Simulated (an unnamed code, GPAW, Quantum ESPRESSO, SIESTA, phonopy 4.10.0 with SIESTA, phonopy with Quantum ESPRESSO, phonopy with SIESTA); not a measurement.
# Ruthenium (P6_3/mmc): bases and programs for finite displacements, part 2 of 2

How far do programs and bases agree on the phonons of Ruthenium (P6_3/mmc)?

Quantum ESPRESSO 7.5; DFT LDA, scalar-relativistic, plane waves, JTH PAW pseudopotentials (first level; the others are named where they enter).

So far, highest frequency (cm⁻¹): step 5 (force constants by phonopy, Quantum ESPRESSO LDA (own cell)) 267.

**8. Relaxing the cell, SIESTA LDA DZP**

A level has its own equilibrium cell, which is sought here; levels that aren't relaxed below take the first one's cell. Strictly confined atomic orbitals (DZP) keep the basis small; forces then carry an error of the basis and a ripple from the real-space grid.

This step: DFT LDA, numerical atomic orbitals (DZP), PseudoDojo norm-conserving pseudopotentials converted to PSML (SIESTA 5.4.2).

Contents of relax.py:

```python
import os
import numpy as np
from ase.io import read, write
from ase.units import Rydberg
from ase.calculators.siesta import Siesta
from ase.calculators.siesta.parameters import Species
from ase.constraints import FixSymmetry
from ase.optimize import BFGS
from ase.filters import FrechetCellFilter

def calculator(label):
    return Siesta(label='siesta', directory=label, command='mpirun -n 4 siesta < PREFIX.fdf > PREFIX.out', xc='PW92', basis_set='DZP',
                  energy_shift=0.005 * Rydberg, mesh_cutoff=800 * Rydberg, spin='non-polarized', pseudo_path=os.path.abspath('pseudo'), symlink_pseudos=True,
                  species=[Species(symbol=e, basis_set='DZP', pseudopotential=e + '.psml') for e in ['Ru']],
                  fdf_arguments={'kgrid.MonkhorstPack': ['18 0 0 0.0', '0 18 0 0.0', '0 0 10 0.0'], 'SCF.DM.Tolerance': 1e-6, 'MaxSCFIterations': 200, 'SCF.MustConverge': True,
                                 'ElectronicTemperature': '0.1 eV', 'SCF.Mixer.Weight': 0.2, 'SCF.Mixer.History': 8, 'Diag.ParallelOverK': True,
                                 'Grid.CellSampling': ['0.5 0.5 0.0', '0.5 0.0 0.5', '0.0 0.5 0.5']})

atoms = read('POSCAR')
atoms.set_constraint(FixSymmetry(atoms, symprec=1e-3))
atoms.calc = calculator('relax')
opt = BFGS(FrechetCellFilter(atoms), trajectory='relax.traj')
if not opt.run(fmax=0.002, steps=80):
    raise RuntimeError('relaxation not converged')
print('cell', atoms.cell.cellpar().round(4), 'volume per atom', round(atoms.get_volume() / len(atoms), 4))
```

Contents of POSCAR:

```
Ru
 1.0000000000000000
     2.6742220072981531    0.0000000000000000    0.0000000000000000
    -1.3371110036490768    2.3159441936796150    0.0000000000000000
     0.0000000000000000    0.0000000000000000    4.2243697999999998
 Ru 
   2
Direct
  0.3333333333333333  0.6666666666666666  0.2500000000000000
  0.6666666666666666  0.3333333333333333  0.7500000000000000
```

The run is started by

```console
$ python relax.py
```

The program printed:

```text
[clock times left out]
Step          Energy          fmax
BFGS:    0    -5502.717808        0.430016
BFGS:    1    -5502.721715        0.163806
BFGS:    2    -5502.722313        0.019435
BFGS:    3    -5502.722318        0.009786
BFGS:    4    -5502.722321        0.004637
BFGS:    5    -5502.722321        0.001579
cell [  2.6836   2.6836   4.2469  90.      90.     120.    ] volume per atom 13.2441
```

Step by step:

| step | energy less that of the first step (eV) | largest force (eV/Å) | volume (Å³) |
| --- | --- | --- | --- |
| 1 | 0.0000 | 0.0000 | 26.16 |
| 2 | -0.0039 | 0.0007 | 26.37 |
| 3 | -0.0045 | 0.0005 | 26.48 |
| 4 | -0.0045 | 0.0008 | 26.49 |
| 5 | -0.0045 | 0.0006 | 26.49 |
| 6 | -0.0045 | 0.0005 | 26.49 |

```
conventional cell, symmetrised  before  after  change
                         a (Å)   2.674  2.684  +0.4 %
                         b (Å)   2.674  2.684  +0.4 %
                         c (Å)   4.224  4.247  +0.5 %
              volume (Å³/atom)   13.08  13.24  +1.2 %
```

Final coordinates:

```
Ru
1.0
     2.68363    0.00000    0.00000
    -1.34182    2.32410    0.00000
     0.00000    0.00000    4.24692
Ru
2
Direct
  0.33333 0.66667 0.25000
  0.66667 0.33333 0.75000
```

Worked out from the results:

- volume per atom: 13.24 Å³

Its volume is 1.2 % above that of the first level.

**9. Displaced cells, SIESTA LDA DZP (own cell)**

Contents of forces.py:

```python
import os
import numpy as np
from ase.io import read, write
from ase.units import Rydberg
from ase.calculators.siesta import Siesta
from ase.calculators.siesta.parameters import Species
from glob import glob

def calculator(label):
    return Siesta(label='siesta', directory=label, command='mpirun -n 4 siesta < PREFIX.fdf > PREFIX.out', xc='PW92', basis_set='DZP',
                  energy_shift=0.005 * Rydberg, mesh_cutoff=800 * Rydberg, spin='non-polarized', pseudo_path=os.path.abspath('pseudo'), symlink_pseudos=True,
                  species=[Species(symbol=e, basis_set='DZP', pseudopotential=e + '.psml') for e in ['Ru']],
                  fdf_arguments={'kgrid.MonkhorstPack': ['8 0 0 0.0', '0 8 0 0.0', '0 0 4 0.0'], 'SCF.DM.Tolerance': 1e-6, 'MaxSCFIterations': 200, 'SCF.MustConverge': True,
                                 'ElectronicTemperature': '0.1 eV', 'SCF.Mixer.Weight': 0.2, 'SCF.Mixer.History': 8, 'Diag.ParallelOverK': True,
                                 'Grid.CellSampling': ['0.5 0.5 0.0', '0.5 0.0 0.5', '0.0 0.5 0.5']})

forces = []
for name in sorted(glob('POSCAR-*')):
    atoms = read(name, format='vasp')
    atoms.calc = calculator(name.replace('POSCAR', 'disp'))
    forces.append(atoms.get_forces())
    print(name, 'energy', round(atoms.get_potential_energy(), 6), 'eV  largest force', round(float(abs(forces[-1]).max()), 5), 'eV/A', flush=True)
np.save('forces.npy', np.array(forces))
```

Contents of POSCAR:

```
Ru
 1.0000000000000000
     2.6836340970773445    0.0000000000000000    0.0000000000000000
    -1.3418170235386724    2.3240953169648511    0.0000000000000000
     0.0000000000000000    0.0000000000000000    4.2469225000000002
 Ru 
   2
Direct
  0.3333333333333333  0.6666666666666666  0.2500000000000000
  0.6666666666666666  0.3333333333333333  0.7500000000000000
```

Contents of displace.py:

```python
import phonopy
from phonopy.interface.calculator import read_crystal_structure, write_supercells_with_displacements

cell, info = read_crystal_structure('POSCAR', interface_mode='vasp')
ph = phonopy.Phonopy(cell, supercell_matrix=[2, 2, 2], primitive_matrix='P')
ph.generate_displacements(distance=0.02)
write_supercells_with_displacements('vasp', ph.supercell, ph.supercells_with_displacements)
ph.save('phonopy_disp.yaml')
print(len(ph.supercells_with_displacements), 'displaced supercells of', len(ph.supercell), 'atoms')
```

The run is started by

```console
$ python displace.py
$ python forces.py
```

The program printed:

```text
POSCAR-001 energy -44021.383788 eV  largest force 0.27835 eV/A
```

Numbers from this step:

- net force left over, by displaced cell: 2.50e-4 eV/Å

The largest force component is 0.28 eV/Å.

**10. From forces to phonons, SIESTA LDA DZP (own cell)**

Contents of phonons.py:

```python
import numpy as np
import phonopy

ph = phonopy.load('phonopy_disp.yaml', produce_fc=False, is_nac=False)
f = np.load('forces.npy')
ph.forces = f - f.mean(axis=1, keepdims=True)
ph.produce_force_constants()
ph.symmetrize_force_constants()
ph.run_mesh([2, 2, 2], is_gamma_center=True)
for q, w, x in zip(ph.mesh.qpoints, ph.mesh.weights, ph.mesh.frequencies):
    print('q', np.round(q, 4), 'weight', w, 'THz', np.round(x, 3))
ph.run_mesh([15, 15, 15], is_gamma_center=True)
ph.run_thermal_properties(temperatures=[100, 300], cutoff_frequency=0.05)
for t, F, S, C in zip(*ph.thermal_properties.thermal_properties):
    print(f'T {t:.0f} K  F {F:.3f} kJ/mol  S {S:.3f} J/K/mol  Cv {C:.3f} J/K/mol')
```

The run is started by

```console
$ python phonons.py
```

The program printed:

```text
q [0. 0. 0.] weight 1 THz [-0.    -0.     0.     6.063  6.063  8.733]
q [-0.5  0.   0. ] weight 3 THz [4.314 5.524 6.111 6.803 7.21  7.569]
q [ 0.   0.  -0.5] weight 1 THz [4.242 4.242 4.242 4.242 6.937 6.937]
q [-0.5  0.  -0.5] weight 3 THz [5.155 5.155 5.771 5.771 8.595 8.595]
T 100 K  F 6.794 kJ/mol  S 13.605 J/K/mol  Cv 26.345 J/K/mol
T 300 K  F -0.555 kJ/mol  S 55.743 J/K/mol  Cv 46.019 J/K/mol
```

Numbers from this step:

- highest optical zone-centre mode (no LO-TO term): 291.3 cm⁻¹
- lowest optical zone-centre mode: 202.2 cm⁻¹
- lowest mode on the q mesh (acoustic ones at the zone centre apart): 141.5 cm⁻¹

No LO-TO term; unit eigenvectors of the mass-weighted matrix. Modes at Γ:

```
mode  frequency (cm⁻¹)
   1               0.0
   2               0.0
   3               0.0
   4             202.2
   5             202.2
   6             291.3
```

Displacements in mode 4 (202.2 cm⁻¹), the largest set to 1:
```
Ru1  0.26  1.00  0.00
Ru2 -0.26 -1.00  0.00
```

Displacements in mode 6 (291.3 cm⁻¹), the largest set to 1:
```
Ru1  0.00  0.00 -1.00
Ru2  0.00  0.00  1.00
```

Frequencies (cm⁻¹) at each irreducible wavevector; negative means imaginary. Frequencies by wavevector:

| q (fractions) | star | mode 1 | mode 2 | mode 3 | mode 4 | mode 5 | mode 6 |
| --- | --- | --- | --- | --- | --- | --- | --- |
| 0 0 0 | 1 | 0 | 0 | 0 | 202.2 | 202.2 | 291.3 |
| -0.5 0 0 | 3 | 143.9 | 184.3 | 203.9 | 226.9 | 240.5 | 252.5 |
| 0 0 -0.5 | 1 | 141.5 | 141.5 | 141.5 | 141.5 | 231.4 | 231.4 |
| -0.5 0 -0.5 | 3 | 171.9 | 171.9 | 192.5 | 192.5 | 286.7 | 286.7 |

Phonopy, no LO-TO term. Phonon branches along the path, in cm⁻¹:

```csv
point,branch 1,branch 2,branch 3,branch 4,branch 5,branch 6
Γ,0,0,0,202,202,291
halfway,101,114,162,215,234,259
M,144,184,204,227,240,252
halfway,167,185,202,230,235,253
K,193,193,195,228,228,256
halfway,122,128,174,224,237,250
Γ,0,0,0,202,202,291
halfway,76,76,134,186,186,279
A,142,142,142,142,231,231
halfway,167,167,169,169,254,254
L,172,172,192,192,287,287
halfway,160,160,215,215,283,283
H,155,155,232,232,279,279
halfway,161,161,186,186,260,260
A,142,142,142,142,231,231
jump to L,172,172,192,192,287,287
halfway,160,173,187,218,266,274
M,144,184,204,227,240,252
jump to H,155,155,232,232,279,279
halfway,168,168,208,250,260,260
K,193,193,195,228,228,256
```

The phonon branches as a text plot (rows in cm⁻¹):

```
    285 |**                 *****        ******          *
    273 |  **              *     *      *      ****       *  *
    261 |           ***   *            *           *      **  * *
    249 |    *******   **             *             **     ** **
    237 |    ** ****  *****       ****         *      ***   **
    225 |  ** ***** *** *  *      *          ** *          ***  *
    212 | **** **      *  ***               *    **      **   *
    200 |**   *  ****** *    ***           *               **  **
    188 |    *   ******  *      *       ***        *      * *   *
    176 |       *  *   *         *     ****         *    ***   *
    164 |      *       **            ***   ***    ****    *   *
    152 |        **     * *       * **        ****   **    * *
    140 |   * ***        *         *                   **   *
    127 |    **            *      *
    115 |  * *            *     *
    103 |   *             * *    *
     91 |   *              *
     79 |  *               *
     67 |  *                *  **
     55 | *
     42 | *                    *
     30 |*                   *
     18 |*                   *
      6 |                     *
         Γ      M    K        Γ   A       L    H       A|L M|H  K
```

The highest mode goes from 267 cm⁻¹ in the first level to 291 cm⁻¹, in a cell 1.2 % larger.

**11. Side by side: Quantum ESPRESSO LDA JTH PAW 40 (own cell) and SIESTA LDA DZP (own cell)**

Modes are matched by rank at each shared wavevector, so modes of unlike symmetry can be paired where their order differs.

Worked out from the results:

| Quantity | Value |
| --- | --- |
| root-mean-square difference | 12.93 cm⁻¹ |
| largest difference | 27.57 cm⁻¹ |
| root-mean-square difference on the path | 12.8 cm⁻¹ |
| largest difference on the path | 27.6 cm⁻¹ |

The 12 of 21 modes that differ most. Frequencies side by side:

```
q (reciprocal lattice)  mode  Quantum ESPRESSO LDA JTH PAW 40 (own cell) (cm⁻¹)  SIESTA LDA DZP (own cell) (cm⁻¹)
                 0 0 0     6                                              267.1                             291.3
              -0.5 0 0     2                                                182                             184.3
              -0.5 0 0     3                                              187.7                             203.9
              -0.5 0 0     4                                              218.4                             226.9
              -0.5 0 0     5                                              220.8                             240.5
              -0.5 0 0     6                                              224.9                             252.5
              0 0 -0.5     5                                              222.9                             231.4
              0 0 -0.5     6                                              222.9                             231.4
           -0.5 0 -0.5     1                                              166.5                             171.9
           -0.5 0 -0.5     2                                              166.5                             171.9
           -0.5 0 -0.5     5                                              262.2                             286.7
           -0.5 0 -0.5     6                                              262.2                             286.7
```

Lines: Quantum ESPRESSO LDA JTH PAW 40 (own cell). Phonon branches along the path, in cm⁻¹:

| point | branch 1 | branch 2 | branch 3 | branch 4 | branch 5 | branch 6 |
| --- | --- | --- | --- | --- | --- | --- |
| Γ | 0 | 0 | 0 | 204 | 204 | 267 |
| halfway | 101 | 114 | 143 | 213 | 222 | 238 |
| M | 144 | 182 | 188 | 218 | 221 | 225 |
| halfway | 161 | 181 | 188 | 215 | 217 | 232 |
| K | 182 | 184 | 184 | 211 | 211 | 237 |
| halfway | 118 | 128 | 156 | 218 | 224 | 230 |
| Γ | 0 | 0 | 0 | 204 | 204 | 267 |
| halfway | 78 | 78 | 132 | 188 | 188 | 261 |
| A | 144 | 144 | 144 | 144 | 223 | 223 |
| halfway | 162 | 162 | 169 | 169 | 239 | 239 |
| L | 166 | 166 | 190 | 190 | 262 | 262 |
| halfway | 159 | 159 | 205 | 205 | 260 | 260 |
| H | 155 | 155 | 216 | 216 | 259 | 259 |
| halfway | 160 | 160 | 180 | 180 | 243 | 243 |
| A | 144 | 144 | 144 | 144 | 223 | 223 |
| L | 166 | 166 | 190 | 190 | 262 | 262 |
| halfway | 160 | 170 | 175 | 213 | 244 | 247 |
| M | 144 | 182 | 188 | 218 | 221 | 225 |
| H | 155 | 155 | 216 | 216 | 259 | 259 |
| halfway | 164 | 164 | 194 | 232 | 241 | 241 |
| K | 182 | 184 | 184 | 211 | 211 | 237 |

The same for SIESTA LDA DZP (own cell):

| point | branch 1 | branch 2 | branch 3 | branch 4 | branch 5 | branch 6 |
| --- | --- | --- | --- | --- | --- | --- |
| Γ | 0 | 0 | 0 | 202 | 202 | 291 |
| M | 144 | 184 | 204 | 227 | 240 | 252 |
| K | 193 | 193 | 195 | 228 | 228 | 256 |
| Γ | 0 | 0 | 0 | 202 | 202 | 291 |
| A | 142 | 142 | 142 | 142 | 231 | 231 |
| L | 172 | 172 | 192 | 192 | 287 | 287 |
| H | 155 | 155 | 232 | 232 | 279 | 279 |
| A | 142 | 142 | 142 | 142 | 231 | 231 |
| L | 172 | 172 | 192 | 192 | 287 | 287 |
| M | 144 | 184 | 204 | 227 | 240 | 252 |
| H | 155 | 155 | 232 | 232 | 279 | 279 |
| K | 193 | 193 | 195 | 228 | 228 | 256 |

The first set of phonon branches as a text plot (rows in cm⁻¹):

```
    285 |
    273 |                     *
    261 |**                 ** **       **********      **   *
    249 |  **              *     *     *          **      *   *
    237 |          ****   *       *   *             **     *   **
    225 |    ******    ****        ***                **   *****
    212 | ***** ******* * ***     *          ****         * **  *
    200 |**    *       *     ***            *    **      *    *
    188 |       ******* *       *       ****            *  **  **
    176 |     * *******  *       *     *           **    ****  *
    164 |    * *   *   *         *    *******     ****  ***   *
    152 |        **     *         * **       *****   **    * *
    140 |     ***        **       **                   *    *
    127 |   ***                 *
    115 |    *            **
    103 |  **             *      *
     91 |   *              **
     79 |  *               *    *
     67 |  *                *  *
     55 | *
     42 | *                    *
     30 |*                   *
     18 |*                   *
      6 |                     *
         Γ      M    K        Γ   A       L    H        L   H   K
```

Differences on the mesh leave out the acoustic modes at Γ and count each listed wavevector once.

The largest difference on the solved modes is 27.6 cm⁻¹, 10 % of the first level's highest frequency, between 225 and 252 cm⁻¹ as paired by rank.

**12. All levels side by side**

Results are set side by side.

No LO-TO term in any row. Ladder, by row:

```csv
level,volume (Å³/atom),highest (cm⁻¹),mean of the real modes (cm⁻¹),"deepest imaginary point, path included (cm⁻¹; 0: none)",zero-point energy (eV/cell),supercell
Quantum ESPRESSO LDA JTH PAW 40 (own cell),13.08,267.1,190.8,0,0.07096,2x2x2
SIESTA LDA DZP (own cell),13.24,291.3,200.5,0,0.07458,2x2x2
```

The highest mode spans 267.1 to 291.3 cm⁻¹ over the rows.

**13. Results**

| Item | Value |
| --- | --- |
| space group after relaxation | P6_3/mmc |
| highest optical zone-centre mode (no LO-TO term) (first level) | 267.1 cm⁻¹ |
| lowest mode on the q mesh (acoustic ones at the zone centre apart) (first level) | 143.7 cm⁻¹ |
| highest frequency, Quantum ESPRESSO LDA JTH PAW 40 (own cell) | 267.1 cm⁻¹ |
| highest frequency, SIESTA LDA DZP (own cell) | 291.3 cm⁻¹ |

In words: Each in its own relaxed cell, SIESTA LDA DZP misses Quantum ESPRESSO LDA JTH PAW 40 by 4.8 % of its highest frequency (root mean square). With Quantum ESPRESSO LDA, Ruthenium is stable on the wavevectors solved, and its spectrum reaches 267 cm⁻¹. Where modes are paired by rank, a crossing of modes can hide larger changes than these shares show. No phonons were obtained from GPAW LDA. These are harmonic frequencies at zero temperature: anharmonic shifts and linewidths and thermal expansion are left out. In a metal the frequencies hang on the k mesh and the smearing, most of all near Kohn anomalies. The unnamed code's run uses PAW files made for PBE under another functional. The q mesh stands for a supercell only 5.3 Å across, so branches between the solved wavevectors are rough. The electrons are smeared by 0.1 eV in the forces, which acts like an electron temperature; in a metal or semimetal, modes can move by several per cent with it and with the k mesh.

[Host names and launcher messages were left out of these logs when they were recorded.]

[Logs are printed without paths, hosts, clocks, repeated set-up lines and the standing remarks that a program may print on its own settings, such as how far it seeks lower states.]

[Hosts, paths, dates, database ids (printed as entryN), source tags and the programs' standing remarks are cut or masked in the printed files.]
